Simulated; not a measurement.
**LiMgVO4 (Cmcm):Li_i (10-fold void), thermodynamic levels from a 56-atom cell**

Charge states of Li_i (10-fold void) in LiMgVO4 (Cmcm), set against the band edges. Model: a cell of 56 host atoms with 1 Li put in.

Main program and level: unnamed code; place-levels on PBEsol runs: charge-transition levels and formation energies with image-charge correction and potential alignment at the atomic sites.

### 1. Starting point

The cell holds 57 atoms: 9 Li, 8 Mg, 8 V and 32 O. Cell: a = 10.594 Å, b = 8.385 Å, c = 10.248 Å, α = 68.5°, β = 47.4°, γ = 64.1°. It derives from LiMgVO4 (space group Cmcm). Nearest the centre at fractional (0.512, 0.488, 0.488): Li57 at 0.00 Å, V18 at 2.00 Å, V23 at 2.00 Å, O31 at 2.00 Å, O45 at 2.00 Å, Li2 at 2.09 Å, Li7 at 2.09 Å, O52 at 2.18 Å.

Known beforehand: the electronic dielectric constant, (3.63, 3.69, 3.60), and the static one, (12.15, 8.58, 7.38), computed on the host (DFPT, PBEsol).

The cell's shortest repeat is 8.4 Å.

### 2. What was run first

Levels follow from differences of total energies between charge states, each relaxed by itself.

Random displacements of about 0.05 Å break the site symmetry at the start, so that the relaxation can reach a distorted minimum if there is one. Forces are taken at one point at (¼, ¼, ¼). The cell holds 1 electron more than the neutral one, with a uniform background that keeps it neutral on the whole.

The sampling was tested on the host first: at the k-points planned (1x1x1 shifted 0.25 0.25 0.25) its energy lies 0.001 eV an atom from the dense-mesh value, under the bound of 0.02 eV set for this test; that bounds the host's error, not the defect's.

One state's input; the others differ in charge, spin, start and seed, and in occupations where the table says so.

Contents of qm1.relax_smeared/input.yaml:

```yaml
crystal:
  lattice:
    - [0.0, 8.5717248, 6.22503206]
    - [5.61714234, 0.0, 6.22503206]
    - [5.61714234, 8.5717248, 0.0]
  atoms:
    - { symbol: Li, position: [0.4561773, 0.2938227, 0.2061773] }
    - { symbol: Li, position: [0.4561773, 0.2938227, 0.7061773] }
[... 4 atom lines left out ...]
    - { symbol: Li, position: [0.5438227, 0.7061773, 0.2938227] }
[... 6 atom lines left out ...]
    - { symbol: Mg, position: [0.25, 0.75, 0.75] }
    - { symbol: Mg, position: [0.75, 0.25, 0.25] }
[... 2 atom lines left out ...]
    - { symbol: V, position: [0.30234376, 0.44765624, 0.55234376] }
[... 4 atom lines left out ...]
    - { symbol: V, position: [0.69765624, 0.55234376, 0.44765624] }
[... 1 atom line left out ...]
    - { symbol: O, position: [0.35567399, 0.61446977, 0.38553023] }
    - { symbol: O, position: [0.35567399, 0.61446977, 0.88553023] }
    - { symbol: O, position: [0.85567399, 0.11446977, 0.38553023] }
[... 3 atom lines left out ...]
    - { symbol: O, position: [0.75754378, 0.49245622, 0.26235582] }
[... 2 atom lines left out ...]
    - { symbol: O, position: [0.24245622, 0.50754378, 0.73764418] }
[... 3 atom lines left out ...]
    - { symbol: O, position: [0.36446977, 0.10567399, 0.89432601] }
    - { symbol: O, position: [0.86446977, 0.60567399, 0.39432601] }
[... 2 atom lines left out ...]
    - { symbol: O, position: [0.14432601, 0.88553023, 0.61446977] }
    - { symbol: O, position: [0.64432601, 0.38553023, 0.11446977] }
    - { symbol: O, position: [0.64432601, 0.38553023, 0.61446977] }
    - { symbol: O, position: [0.48764418, 0.26235582, 0.49245622] }
[... 6 atom lines left out ...]
    - { symbol: O, position: [0.51235582, 0.73764418, 0.50754378] }
[... 1 atom line left out ...]
    - { symbol: O, position: [0.13553023, 0.39432601, 0.60567399] }
[... 2 atom lines left out ...]
    - { symbol: Li, position: [0.512065, 0.487935, 0.487935] }
  host:
    repeats: [1, 1, 1]
    atoms:
      - { symbol: Li, position: [0.4561773, 0.2938227, 0.2061773] }
      - { symbol: Li, position: [0.4561773, 0.2938227, 0.7061773] }
      # ... 54 more atoms of the perfect host
total_charge: -1
basis:
  ecutwfc: 420
  xc_grid: 2
hamiltonian:
  xc: pbesol
kpoints:
  mp_grid: { grid: [1, 1, 1], shift: [0.25, 0.25, 0.25] }
scf:
  occupations: { method: fermi_dirac, width: 0.01 }
  max_iter: 60
output:
  forces: true
  charged_corrections:
    epsilon: [3.63, 3.69, 3.6]
    static_epsilon: [12.15, 8.58, 7.38]
    defect_position: [0.512065, 0.487935, 0.487935]
relax:
  f_tol: 0.02
  max_steps: 80
  random_displacement: { amplitude: 0.05, seed: 7480 }
checkpoint:
  write: "../qm1.relax_smeared.run"
  compress: false
  write_wavefunctions: true
  write_every: 100000
```

Launch:

```
$ dft run input.yaml --threads 4 --pin off --max-ram 7536MiB --backend cpu --events-out ev --progress --plain --runs-dir out
```

The relaxed structure is kept and the sampling changed to a 2×2×2 shifted mesh.

The run of this state that the levels use, under PBEsol:

Contents of qm1.point/input.yaml:

```yaml
crystal:
  checkpoint: "../qm1.relax_smeared.run"
  host: checkpoint
total_charge: -1
basis:
  ecutwfc: 420
  xc_grid: 2
hamiltonian:
  xc: pbesol
kpoints:
  mp_grid: { grid: [2, 2, 2], shift: [0.5, 0.5, 0.5] }
scf:
  occupations: { method: fermi_dirac, width: 0.01 }
  max_iter: 60
output:
  forces: true
  eigenvalues: true
  charged_corrections:
    epsilon: [3.63, 3.69, 3.6]
    static_epsilon: [12.15, 8.58, 7.38]
    defect_position: [0.512065, 0.487935, 0.487935]
  eigenstates: { localisation: true }
  populations: true
  band_densities: [{ bands: [v1, v1] }, { bands: [c1, c1] }]
  write_density: true
  write_potential: true
  volumetric_format: npy
checkpoint:
  read: "../qm1.relax_smeared.run"
  write: "../qm1.point.run"
  compress: false
  write_wavefunctions: false
  write_every: 100000
```

Relaxations under PBEsol at one point at (¼, ¼, ¼); times on 4 threads of Arm Neoverse V1, shared host:

| charge | moment (μB) | occupations | outcome | steps | largest displacement against the far atoms (Å) | time |
| --- | --- | --- | --- | --- | --- | --- |
| −1 | 0 | fixed | not converged | - | - | 33 s |
| −1 | 0 | fermi-dirac | converged | 7 | 0.23 | 69 s |
| 0 | 1 | fixed | converged | 7 | 0.23 | 2.6 min |
| +1 | 0 | fixed | converged | 20 | 2.42 | 2.6 min |
| −1 | 2 | fixed | converged | 7 | 0.26 | 3.1 min |

Single points under PBEsol at a 2×2×2 shifted mesh; times on 4 threads of Arm Neoverse V1, shared host:

| charge | moment (μB) | occupations | outcome | time |
| --- | --- | --- | --- | --- |
| −1 | 0 | fermi-dirac | converged | 52 s |
| 0 | 1 | fermi-dirac | converged | 2.1 min |
| +1 | 0 | fermi-dirac | converged | 47 s |
| −1 | 2 | fermi-dirac | converged | 2.3 min |

Distances (Å) from Li57 to the nearest atoms after relaxation with PBEsol:

| charge | moment (μB) | 1. | 2. | 3. | 4. | 5. | 6. |
| --- | --- | --- | --- | --- | --- | --- | --- |
| −1 | 0 | O 2.04 | O 2.04 | O 2.06 | O 2.06 | O 2.14 | O 2.15 |
| −1 | 2 | O 2.05 | O 2.05 | O 2.05 | O 2.05 | O 2.16 | O 2.16 |
| 0 | 1 | O 2.05 | O 2.05 | O 2.06 | O 2.06 | O 2.15 | O 2.15 |
| +1 | 0 | O 1.85 | O 1.99 | O 2.00 | Li 2.16 | O 2.21 | O 2.23 |

### 3. place-levels, PBEsol

A charged cell interacts with its images and the background, and its potential has another zero than the host's. place-levels removes the first by a point-charge model, screened by the static dielectric constant since the ions have relaxed around the charge, and the second by comparing potentials at atoms far from the defect.

The host is a run of the defect-free crystal in the same cutoffs, grids and k-points, so that basis and sampling errors cancel in part in the differences. Its band edges come from a run of the primitive cell that searches the zone for them. The host is run in a cell of 28 atoms on a matching mesh. Chemical potentials are energies per atom of Li (bcc), run with the same functional and cutoff.

Contents of levels.point.yaml:

```yaml
host:
  run: host.point.run
  levels_from: { run: edges.point.run }
states: [qm1.point.run, q0_M1.point.run, qp1.point.run, qm1_M2.point.run]
geometry_from:
  qm1.point.run: qm1.relax_smeared.run
  q0_M1.point.run: q0_M1.relax.run
  qp1.point.run: qp1.relax.run
  qm1_M2.point.run: qm1_M2.relax.run
  host.point.run: host.relax.run
chemical_potentials:
  Li:
    energy: -202.99658
    dataset: "<sha256 of the dataset>"
epsilon: [3.63, 3.69, 3.6]
static_epsilon: [12.15, 8.58, 7.38]
vertical:
  - { from: qm1.point.run, to: qm1.point_neutral.run }
  - { from: qp1.point.run, to: qp1.point_neutral.run }
  - { from: qm1_M2.point.run, to: qm1_M2.point_neutral.run }
```

Launch:

```
$ dft place-levels levels.point.yaml -- --threads 4 --pin off --max-ram 7536MiB
```

Numbers of over 12 decimals in the logs are rounded to 6 here.

What it wrote:

```text
[... repeated set-up lines and file paths are left out, and long positions are rounded to six places ...]
(+1/0) 4.467 eV above the valence edge, in the conduction band; not on the lower envelope
(0/-1) 3.414 eV above the valence edge (+3.561 eV without the band-filling correction), 0.000 eV under the conduction edge; not on the lower envelope
(+1/-1) 3.941 eV above the valence edge (+4.014 eV without the band-filling correction), in the conduction band: charges between them are lowest nowhere
formation energy of charge +1: -3.317 eV with the Fermi level at the valence edge
formation energy of charge 0: +1.150 eV with the Fermi level at the valence edge
formation energy of charge -1: +4.564 eV with the Fermi level at the valence edge
vertical -1 to 0: no energy, since no alignment is typed
  the change from vertical[0].from (qm1.point.run) to vertical[0].to (qm1.point_neutral.run): by its potential at epsilon [3.63, 3.69, 3.6] it stands at 0.999 1.000 1.000, with an rms radius of about 4.8 Å (3.0 2.6 2.6 Å across the planes of the cell's [...]
vertical +1 to 0: no energy, since no alignment is typed
  the change from vertical[1].from (qp1.point.run) to vertical[1].to (qp1.point_neutral.run): by its potential at epsilon [3.63, 3.69, 3.6] it stands at 0.713 0.548 0.460, with an rms radius of about 5.5 Å (3.2 3.2 3.2 Å across the planes of the cell's [...]
vertical -1 to 0: no energy, since no alignment is typed
  the change from vertical[2].from (qm1_M2.point.run) to vertical[2].to (qm1_M2.point_neutral.run): by its potential at epsilon [3.63, 3.69, 3.6] it stands at 0.502 0.501 0.500, with an rms radius of about 3.6 Å (2.6 1.8 1.8 Å across the planes of the cell's [...]
  edges by pbesol of host.levels_from (edges.point.run), its mesh sampled to repeats of 30.74 Å (the valence edge +0.114 eV and the conduction edge -0.045 eV from those of the host's own run), gap 3.414 eV; the host is sampled to repeats of 16.77 Å
  the defect's cells are sampled to repeats of 16.77 Å, like sampling
  charge +1: -58222.9867 eV with its correction of +0.292 eV, at epsilon [12.15, 8.58, 7.38], aligned at sites: +0.0254 eV, mean over 34 atomic sites at or beyond 4.19 Å from the defect at [0.5121, 0.4879, 0.4879], with +0.000144 for the charge's moments and [...]
  charge 0: +0.000 eV for its dipole among its images, +0.000 omitted
  charge -1: -58204.3446 eV with its correction of +0.011 eV, at epsilon [12.15, 8.58, 7.38], aligned at sites: +0.2559 eV, mean over 34 atomic sites at or beyond 4.19 Å from the defect at [0.5121, 0.4879, 0.4879], with +0.035449 for the charge's moments and [...]
  states[3] (qm1_M2.point.run): levels filled in part (TS 0.002 eV): its energy is of no whole electron's
  charge -1: states[0] (qm1.point.run) stands 0.172 eV higher, with a moment of 0.00 μB against 2.00
  states[0] (qm1.point.run): levels filled in part (TS 0.008 eV): its energy is of no whole electron's
  of states[2] (qp1.point.run): how wide its charge is, is not read beside other atoms or cores, and a band state would take no correction. [...]
  of states[1] (q0_M1.point.run): 2 of its atoms bear a moment where their sites in the host bear none, a quarter or more of an element's: the host was run without spin, so run it with spin; [...]
  of states[3] (qm1_M2.point.run): it parts from the run at its places by a charge that spreads by about 2.6 Å along one vector (1.3 Å or more is wide), by its potential at epsilon [3.63, 3.69, 3.6], taken for that of held ions (one typed too small widens [...]
  of states[0] (qm1.point.run): it parts from the run at its places by a charge that spreads by about 3 Å along one vector (1.3 Å or more is wide), by its potential at epsilon [3.63, 3.69, 3.6], taken for that of held ions (one typed too small widens it), [...]
  vertical[0].from (qm1.point.run): levels filled in part (TS 0.008 eV): its energy is of no whole electron's
  of vertical[0].from (qm1.point.run): its displacements don't fall off away from the defect: farther atoms stand 0.085 Å off the host's places. [...]
  of vertical[0].to (qm1.point_neutral.run): 2 of its atoms bear a moment where their sites in the host bear none, a quarter or more of an element's: the host was run without spin, so run it with spin; [...]
  of vertical[1].from (qp1.point.run): its displacements don't fall off away from the defect: farther atoms stand 0.054 Å off the host's places. [...]
  vertical[1].to (qp1.point_neutral.run): levels filled in part (TS 0.007 eV): its energy is of no whole electron's
  of vertical[1].to (qp1.point_neutral.run): its displacements don't fall off away from the defect: farther atoms stand 0.054 Å off the host's places. [...]
  vertical[2].from (qm1_M2.point.run): levels filled in part (TS 0.002 eV): its energy is of no whole electron's
  of vertical[2].from (qm1_M2.point.run): 2 of its atoms bear a moment where their sites in the host bear none, a quarter or more of an element's: the host was run without spin, so run it with spin; [...]
  of vertical[2].to (qm1_M2.point_neutral.run): 2 of its atoms bear a moment where their sites in the host bear none, a quarter or more of an element's: the host was run without spin, so run it with spin; [...]
```

The job ended after 0.5 s (4 threads of Arm Neoverse V1, shared host).

Levels between the charges placed, in eV above the valence top:

|  | gap (eV) | (+1/0) | (0/−1) |
| --- | --- | --- | --- |
| PBEsol | 3.41 | 4.47 | 3.41 |

Corrections by state:

| charge | moment (μB) | image terms and alignment (eV) | band filling (eV) | ε used | over the lowest of its charge, as the program ranks them, band filling apart (eV) |
| --- | --- | --- | --- | --- | --- |
| +1 | 0.0 | 0.292 | - | principal values (7.38, 8.58, 12.15) | 0.000 |
| 0 | 1.0 | 0.000 | - | - | 0.000 |
| −1 | 2.0 | 0.011 | -0.147 | principal values (7.38, 8.58, 12.15) | 0.000 |
| −1 | 0.0 | -0.077 | - | principal values (7.38, 8.58, 12.15) | 0.172 |

The charged structures listed were also run neutral, and place-levels reads from each pair, by the potential or the spins, how wide the charge is by which they differ; that can be the carrier of either run.

| charge | rms radius (Å) | spread where it is widest against the cell (Å) | wide from (Å) | reading |
| --- | --- | --- | --- | --- |
| +1 | 5.5 | 3.22 | 1.30 | wide |
| −1 | 3.6 | 2.56 | 1.30 | wide |

The neutral runs of these pairs need not share the spin of the lowest neutral state, and very wide values only mean spread over the cell.

From the program's caveats on the states, each cut to its opening words:

- charge +1: how wide its charge is, is not read beside other atoms or cores, and a band state would take no correction
- charge +1: its alignment with the host at atomic sites is doubtful: a part of the defect, Li at [0.4353, 0.8107, 0.3812], stands 2.51 Å off the defect's place or the [...]
- charge +1: the far atoms show a dipole or second moment of the defect's charge, for which the correction takes or leaves out 0.051 eV: further moments aren't read, and [...]
- charge +1: its displacements don't fall off away from the defect: farther atoms stand 0.054 Å off the host's places
- charge 0 (1 μB), −1 (2 μB): 2 of its atoms bear a moment where their sites in the host bear none, a quarter or more of an element's: the host was run without spin, so run it with spin
- charge 0 (1 μB): its displacements don't fall off away from the defect: farther atoms stand 0.082 Å off the host's places
- charge −1 (2 μB): it parts from the run at its places by a charge that spreads by about 2.6 Å along one vector (1.3 Å or more is wide), by its potential at epsilon [3.63, 3.69, [...]
- charge −1 (2 μB): a band-filling correction moves a carrier to the host's band edge, which changes its energy by -0.147 eV
- charge −1 (2 μB): its alignment with the host at atomic sites is doubtful: the mean over the far sites moves by -0.0630 eV from their farther parts to their nearer, more than [...]
- charge −1 (2 μB): its displacements don't fall off away from the defect: farther atoms stand 0.08 Å off the host's places
- charge −1: it parts from the run at its places by a charge that spreads by about 3 Å along one vector (1.3 Å or more is wide), by its potential at epsilon [3.63, 3.69, [...]
- charge −1: its alignment with the host at atomic sites is doubtful: the mean over the far sites moves by -0.0623 eV from their farther parts to their nearer, more than [...]
- charge −1: its displacements don't fall off away from the defect: farther atoms stand 0.085 Å off the host's places

Formation energies (eV), elemental references (Δμ(Li) = 0.00 eV):

| charge | Fermi level at the valence top | at the conduction bottom |
| --- | --- | --- |
| +1 | -3.32 | 0.10 |
| 0 | 1.15 | 1.15 |
| −1 | 4.56 | 1.15 |

### 4. What came out

```json
{
  "gap of the host": "3.41 eV (PBEsol)",
  "level (plus 1/0)": "4.47 eV above the valence top, past the conduction bottom, not a change between lowest states",
  "level (0/minus 1)": "3.41 eV above the valence top, at the conduction bottom, not a change between lowest states (3.56 eV above the valence top without the band-filling term)",
  "lowest of the charges placed, just above the valence top (0.02 eV)": "+1",
  "lowest of the charges placed, just below the conduction bottom (0.02 eV)": "+1",
  "lowest formation energy at mid-gap of the charges run, elemental references": "-1.61 eV",
  "standing of these levels": "doubtful, see below"
}
```

Of the charges placed (−1, 0 and +1), +1 is the lowest from 0.02 eV above the valence top to 0.02 eV below the conduction bottom, a gap of 3.41 eV. A neutral run at a charged structure lies 1.13 eV below the neutral state placed. Unless it holds a band carrier, charge 0 isn't at its lowest here, and with that energy the steps would read (+1/0) 3.34 eV and (0/−1) 4.54 eV, which can change which charges are lowest. Charges above +1 were not placed, so these runs say nothing of levels that involve them. States placed: +1 at 0 μB; 0 at 1 μB; −1 at 2 μB and 0 μB. Other spin states or structures, where not listed, weren't placed. The program finds carriers beyond a band edge of the host and adds a band-filling term at charge −1 (-0.15 eV); steps to such a charge show no bound level, and a defect level inside a band would be read the same way. At charge +1 the atom put in ends up to 2.4 Å from its starting place, so the name tells the start alone and the levels can join different sites. The program doubts the alignment of potentials for at least one state, a sign that the cell is small. What this leaves open: the images are only 8.4 Å apart; PBEsol makes the gap too small and tends to spread out bound carriers; where a gas molecule sets a chemical potential or the host's formation energy, its binding is uncorrected.

[Logs are printed without paths, hosts, clocks, repeated set-up lines and the standing remarks that a program may print on its own settings, such as how far it seeks lower states.]

[Hosts, paths, dates, database ids (printed as entryN), source tags and the programs' standing remarks are cut or masked in the printed files.]

[Where a table of states has a column of steps, it counts the stored structures, which are thinned; the runs took as many ionic steps or more.]

[A defect's name tells the site on which it was built; relaxed atoms can leave that site.]

[For some hosts the program warned that the k-mesh of the response run may be too coarse for force constants and the static dielectric constant; such warnings are not shown here.]
